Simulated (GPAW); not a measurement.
# Optical response of RbCl

Wanted: where RbCl starts to absorb, how strongly, and its refractive index. The cell comes from an older database entry, whose edges can differ from later determinations, mostly by under a per cent.

Program: GPAW 26.7.0. Level of theory: DFT, PBE, plane-wave PAW (GPAW data sets), scalar-relativistic, RPA, optical limit. Results are calculated unless marked as measured.

Most raw output is cut from this account.

The database entry behind the starting cell differs from later determinations by our own check (about 0.5 % short), so it need not match the best structure at ambient conditions.

**1. The structure**

It takes space group Fm-3m (No. 225, cubic). Conventional cell: a = 6.548 Å, b = 6.548 Å, c = 6.548 Å, α = 90.00°, β = 90.00°, γ = 90.00°. Rb has 6 Cl at 3.27 Å nearest. Nearest to Cl lie 6 Rb at 3.27 Å. Farther neighbours and most contacts between anions are not listed.

**2. Ground state**

First the ground state: is it a metal or has it a gap?

This step: DFT, PBE, plane-wave PAW (GPAW data sets), scalar-relativistic, ground state (GPAW 26.7.0).

The input, gs.py:

```python
from ase import Atoms
from ase.dft.bandgap import bandgap
from gpaw import GPAW, PW, FermiDirac

atoms = Atoms(['Rb', 'Cl'],
              cell=[[0.000000000000, 3.274000000000, 3.274000000000],
                    [3.274000000000, 0.000000000000, 3.274000000000],
                    [3.274000000000, 3.274000000000, 0.000000000000]],
              scaled_positions=[[0.000000000000, 0.000000000000, 0.000000000000],
                                [0.500000000000, 0.500000000000, 0.500000000000]],
              pbc=[True, True, True])
atoms.calc = GPAW(mode=PW(500), xc='PBE', kpts={'size': (6, 6, 6), 'gamma': True},
                  occupations=FermiDirac(0.05), maxiter=150, txt='gs.txt')
print('energy (eV)', atoms.get_potential_energy())
print('Fermi level (eV)', atoms.calc.get_fermi_level())
print('valence electrons', atoms.calc.get_number_of_electrons())
print('gap (eV)', bandgap(atoms.calc, output=None)[0])
print('direct gap (eV)', bandgap(atoms.calc, direct=True, output=None)[0])
atoms.calc.write('gs.gpw')
```

Command:

```console
$ OMP_NUM_THREADS=1 python gs.py
```

The job ended after 4.7 s (1 thread of Arm Neoverse V2, shared host; peak memory 0.14 GiB).

This step gave:

- energy: -6.602 eV
- Fermi energy: 1.754 eV
- gap on the k-mesh: 5.050 eV
- direct gap on the mesh: 5.050 eV
- electrons: 16

There is a gap, 5.05 eV on this mesh (points off the mesh can give less), so no carriers' term is needed.

**3. Bands for the response**

At the fixed density, many empty bands are solved on the mesh of the response, since the spectrum sums over them.

This step: DFT, PBE, plane-wave PAW (GPAW data sets), scalar-relativistic, bands at fixed density (GPAW 26.7.0).

The input, nscf.py:

```python
from ase.dft.bandgap import bandgap
from gpaw import GPAW, FermiDirac

calc = GPAW('gs.gpw').fixed_density(kpts={'size': (9, 9, 9), 'gamma': True}, nbands=49, convergence={'bands': 43},
                                    occupations=FermiDirac(0.001), txt='nscf.txt')
print('gap (eV)', bandgap(calc, output=None)[0])
print('direct gap (eV)', bandgap(calc, direct=True, output=None)[0])
print('top band over the Fermi level (eV)', min(calc.get_eigenvalues(kpt=k)[42] for k in range(len(calc.get_ibz_k_points()))) - calc.get_fermi_level())
calc.write('full.gpw', mode='all')
```

Command:

```console
$ OMP_NUM_THREADS=1 python nscf.py
```

The job ended after 56 s (1 thread; peak memory 0.2 GiB).

**4. Dielectric function, RPA**

Local fields let the induced charge screen the field inside the cell, which as a rule lowers ε, most along directions where the density is uneven.

This step: DFT, PBE, plane-wave PAW (GPAW data sets), scalar-relativistic, RPA, optical limit (GPAW 26.7.0).

The input, df.py:

```python
from gpaw.response.df import DielectricFunction

df = DielectricFunction('full.gpw', frequencies={'type': 'nonlinear', 'domega0': 0.03, 'omega2': 8},
                        ecut=60,
                        eta=0.15,
                        nbands=43,
                        txt='df.txt')
for direction in ['x']:
    df.get_dielectric_function(xc='RPA', direction=direction, filename=f'df_{direction}.csv')
```

Command:

```console
$ OMP_NUM_THREADS=1 python df.py
```

The job ended after 8 s (1 thread; peak memory 0.3 GiB).

Read-outs, printed or worked out from the files:

| Item | Value |
| --- | --- |
| electronic dielectric constant ε∞, mean over x, y and z (by symmetry where fewer were run) | 2.196 |
| main peak of Im epsilon, first axis | 10.71 eV |

Some rows of df_x.csv (energy; Re and Im without local fields; Re and Im with them):

```text
0.000000, 2.599407, -0.000000, 2.195457, -0.000000
0.555532, 2.604620, 0.002833, 2.199176, 0.002022
1.143969, 2.621868, 0.006024, 2.211491, 0.004303
1.768324, 2.654711, 0.009896, 2.234971, 0.007082
2.431988, 2.709259, 0.015047, 2.274075, 0.010808
3.138794, 2.796937, 0.022809, 2.337255, 0.016499
3.893091, 2.942859, 0.037100, 2.443572, 0.027276
4.699832, 3.227370, 0.082250, 2.657398, 0.064009
5.564682, 3.505544, 0.452451, 2.810664, 0.391226
6.494155, 4.137114, 1.151966, 3.142306, 0.786390
7.495775, 3.490096, 2.480059, 2.839550, 1.605762
8.578281, 1.741607, 1.746079, 1.342571, 1.392494
9.751884, 3.036712, 3.447107, 2.595043, 1.659628
11.028587, 0.239311, 2.081502, 0.915266, 1.979704
12.422601, 1.267478, 0.923549, 0.856885, 0.739140
13.950874, 1.548711, 1.034779, 1.070780, 0.705542
15.633783, 0.665745, 2.935216, 1.615350, 0.982142
17.496047, 1.293245, 2.020418, 0.819360, 1.370282
19.567954, 0.129573, 1.454692, 0.869270, 0.791370
```

The Im ε, E ∥ x has structure finer than the step of the table below, so its rows give means over 0.5 eV, whole bins alone (the curve runs from 0 to 21.9 eV). Peaks (eV: height): 7.91: 2.22, 10.74: 2.42, 17.39: 1.49, 20.57: 1.20.

Values under the direct gap are tails of Lorentzian lines. The Im ε, E ∥ x by photon energy; means over each step:

```tsv
photon energy (eV)	Im ε, E ∥ x
0.5	0.00182
1.0	0.00373
1.5	0.00584
2.0	0.00829
2.5	0.0113
3.0	0.0152
3.5	0.0209
4.0	0.0300
4.5	0.0498
5.0	0.141
5.5	0.396
6.0	0.635
6.5	0.868
7.0	1.22
7.5	1.57
8.0	2.08
8.5	1.52
9.0	0.879
9.5	1.21
10.0	2.06
10.5	2.17
11.0	2.12
11.5	1.46
12.0	0.908
12.5	0.742
13.0	0.688
13.5	0.680
14.0	0.653
14.5	0.527
15.0	0.616
15.5	0.900
16.0	1.08
16.5	1.11
17.0	1.37
17.5	1.34
18.0	1.15
18.5	1.04
19.0	0.935
19.5	0.813
20.0	0.869
20.5	1.11
21.0	0.937
21.5	0.794
```

Re ε, E ∥ x against photon energy:

```tsv
photon energy (eV)	Re ε, E ∥ x
0	2.20
1	2.21
2	2.25
3	2.32
4	2.46
5	2.80
6	3.02
7	2.87
8	2.13
9	1.84
10	2.27
11	0.905
12	0.608
13	1.01
14	1.06
15	1.51
16	1.46
17	1.33
18	0.777
19	0.723
20	0.945
21	0.534
```

The Im ε, E ∥ x has structure finer than the step of the table below, so its rows give means over 0.5 eV, whole bins alone (the curve runs from 0 to 21.9 eV). Peaks (eV: height): without local fields 7.91: 3.11, 9.96: 3.70, 15.44: 3.09, 17.83: 2.56; with local fields 7.91: 2.22, 10.74: 2.42, 17.39: 1.49, 20.57: 1.20.

Values under the direct gap are tails of Lorentzian lines. The Im ε, E ∥ x by photon energy; means over each step:

```tsv
photon energy (eV)	without local fields	with local fields
0.5	0.00255	0.00182
1.0	0.00522	0.00373
1.5	0.00817	0.00584
2.0	0.0116	0.00829
2.5	0.0157	0.0113
3.0	0.0211	0.0152
3.5	0.0286	0.0209
4.0	0.0406	0.0300
4.5	0.0652	0.0498
5.0	0.170	0.141
5.5	0.460	0.396
6.0	0.774	0.635
6.5	1.24	0.868
7.0	1.84	1.22
7.5	2.44	1.57
8.0	2.84	2.08
8.5	1.90	1.52
9.0	1.40	0.879
9.5	2.41	1.21
10.0	3.56	2.06
10.5	3.09	2.17
11.0	2.14	2.12
11.5	1.19	1.46
12.0	0.893	0.908
12.5	0.948	0.742
13.0	0.941	0.688
13.5	1.07	0.680
14.0	1.01	0.653
14.5	1.25	0.527
15.0	2.33	0.616
15.5	2.97	0.900
16.0	2.12	1.08
16.5	1.47	1.11
17.0	1.34	1.37
17.5	2.08	1.34
18.0	2.33	1.15
18.5	1.86	1.04
19.0	1.41	0.935
19.5	1.43	0.813
20.0	1.49	0.869
20.5	0.912	1.11
21.0	0.684	0.937
21.5	0.788	0.794
```

The loss function −Im 1/ε at q → 0, E ∥ x has structure finer than the step of the table below, so its rows give means over 0.5 eV, whole bins alone (the curve runs from 0 to 21.9 eV). Peaks (eV: height): 8.58: 0.372, 11.63: 0.767, 19.09: 0.672, 21.08: 0.834.

Values under the direct gap are tails of Lorentzian lines. The loss function −Im 1/ε at q → 0, E ∥ x by energy loss; means over each step:

```tsv
energy loss (eV)	loss function −Im 1/ε at q → 0, E ∥ x
0.5	3.8e-4
1.0	7.7e-4
1.5	0.00118
2.0	0.00164
2.5	0.00217
3.0	0.00282
3.5	0.00367
4.0	0.00492
4.5	0.00737
5.0	0.0176
5.5	0.0467
6.0	0.0689
6.5	0.0858
7.0	0.125
7.5	0.149
8.0	0.231
8.5	0.341
9.0	0.216
9.5	0.161
10.0	0.226
10.5	0.294
11.0	0.402
11.5	0.657
12.0	0.737
12.5	0.564
13.0	0.459
13.5	0.384
14.0	0.397
14.5	0.267
15.0	0.228
15.5	0.259
16.0	0.327
16.5	0.333
17.0	0.380
17.5	0.505
18.0	0.575
18.5	0.601
19.0	0.653
19.5	0.591
20.0	0.522
20.5	0.546
21.0	0.777
21.5	0.668
```

The reflectivity at normal incidence, E ∥ x has structure finer than the step of the table below, so its rows give means over 0.5 eV, whole bins alone (the curve runs from 0 to 21.9 eV). Peaks (eV: height): 7.91: 11.9, 10.81: 14.0, 11.33: 15.6, 17.39: 8.33, 20.82: 7.99.

The reflectivity at normal incidence, E ∥ x by photon energy; means over each step:

photon energy (eV), reflectivity at normal incidence, E ∥ x (%) and a bar from the least value:
```
      0.5        3.8 #####
      1.0        3.8 ######
      1.5        3.9 ######
      2.0        4.0 ######
      2.5        4.1 ######
      3.0        4.3 #######
      3.5        4.6 #######
      4.0        4.9 ########
      4.5        5.5 ##########
      5.0        6.4 ############
      5.5        6.9 ##############
      6.0        7.6 ###############
      6.5        8.4 #################
      7.0        8.7 ##################
      7.5        9.8 #####################
      8.0       11.1 ########################
      8.5        7.5 ###############
      9.0        4.5 #######
      9.5        7.3 ###############
     10.0       11.0 ########################
     10.5       11.6 ##########################
     11.0       13.3 ##############################
     11.5       12.9 #############################
     12.0        6.2 ############
     12.5        3.3 ####
     13.0        2.5 ##
     13.5        2.3 ##
     14.0        2.2 #
     14.5        1.7 
     15.0        2.5 ##
     15.5        4.0 ######
     16.0        4.8 ########
     16.5        5.0 ########
     17.0        6.7 #############
     17.5        7.6 ###############
     18.0        6.6 #############
     18.5        5.9 ###########
     19.0        5.4 ##########
     19.5        3.9 ######
     20.0        3.9 ######
     20.5        6.1 ###########
     21.0        6.9 ##############
     21.5        4.3 #######
```

From ε follow the optical constants at some laser and lamp lines:

```tsv
wavelength (nm)	n	k	R (%)	1/α
1550	1.48	0.001	3.8	124 µm
633	1.50	0.003	4.0	19 µm
450	1.52	0.004	4.2	8.3 µm
405	1.53	0.005	4.3	6.2 µm
365	1.54	0.006	4.5	4.6 µm
308	1.57	0.010	4.9	2.5 µm
193	1.76	0.199	8.0	77 nm
```

Below the direct gap, k and the depth come from the tails of the Lorentzian lines, not from transitions.

Rows near the edge hang on the gap, which this functional as a rule makes too small, and phonon-assisted absorption is left out.

**5. Results**

| Property | Result |
| --- | --- |
| electronic dielectric constant ε∞, mean over x, y and z (by symmetry where fewer were run) (RPA) | 2.20 |
| main peak of Im epsilon, first axis | 10.7 eV |

**Reading.** At this level (PBE, RPA) RbCl has ε∞ = 2.20 and n = 1.48 at 1550 nm, and Im ε peaks at 10.7 eV. On the mesh the gap is 5.05 eV and the least direct gap 5.05 eV. Local fields change the static value along x from 2.60 to 2.20 (-16 %). Distinct maxima of Im ε, read by a parabola through the highest points, lie at 7.93 eV (2.2), 10.13 eV (2.3), 10.71 eV (2.4) and 11.19 eV (2.1). Excitons and phonon-assisted transitions are missing; PBE gaps are as a rule too small, which pulls the onset down and ε∞ up. The sum runs over mesh points, so small or evenly spaced maxima can still be ripples of the mesh.

[Machine, clock and banner lines and Python warnings are left out of the logs.]

[Logs are printed without paths, hosts, clocks, repeated set-up lines and the standing remarks that a program may print on its own settings, such as how far it seeks lower states.]

[Hosts, paths, dates, database ids (printed as entryN), source tags and the programs' standing remarks are cut or masked in the printed files.]
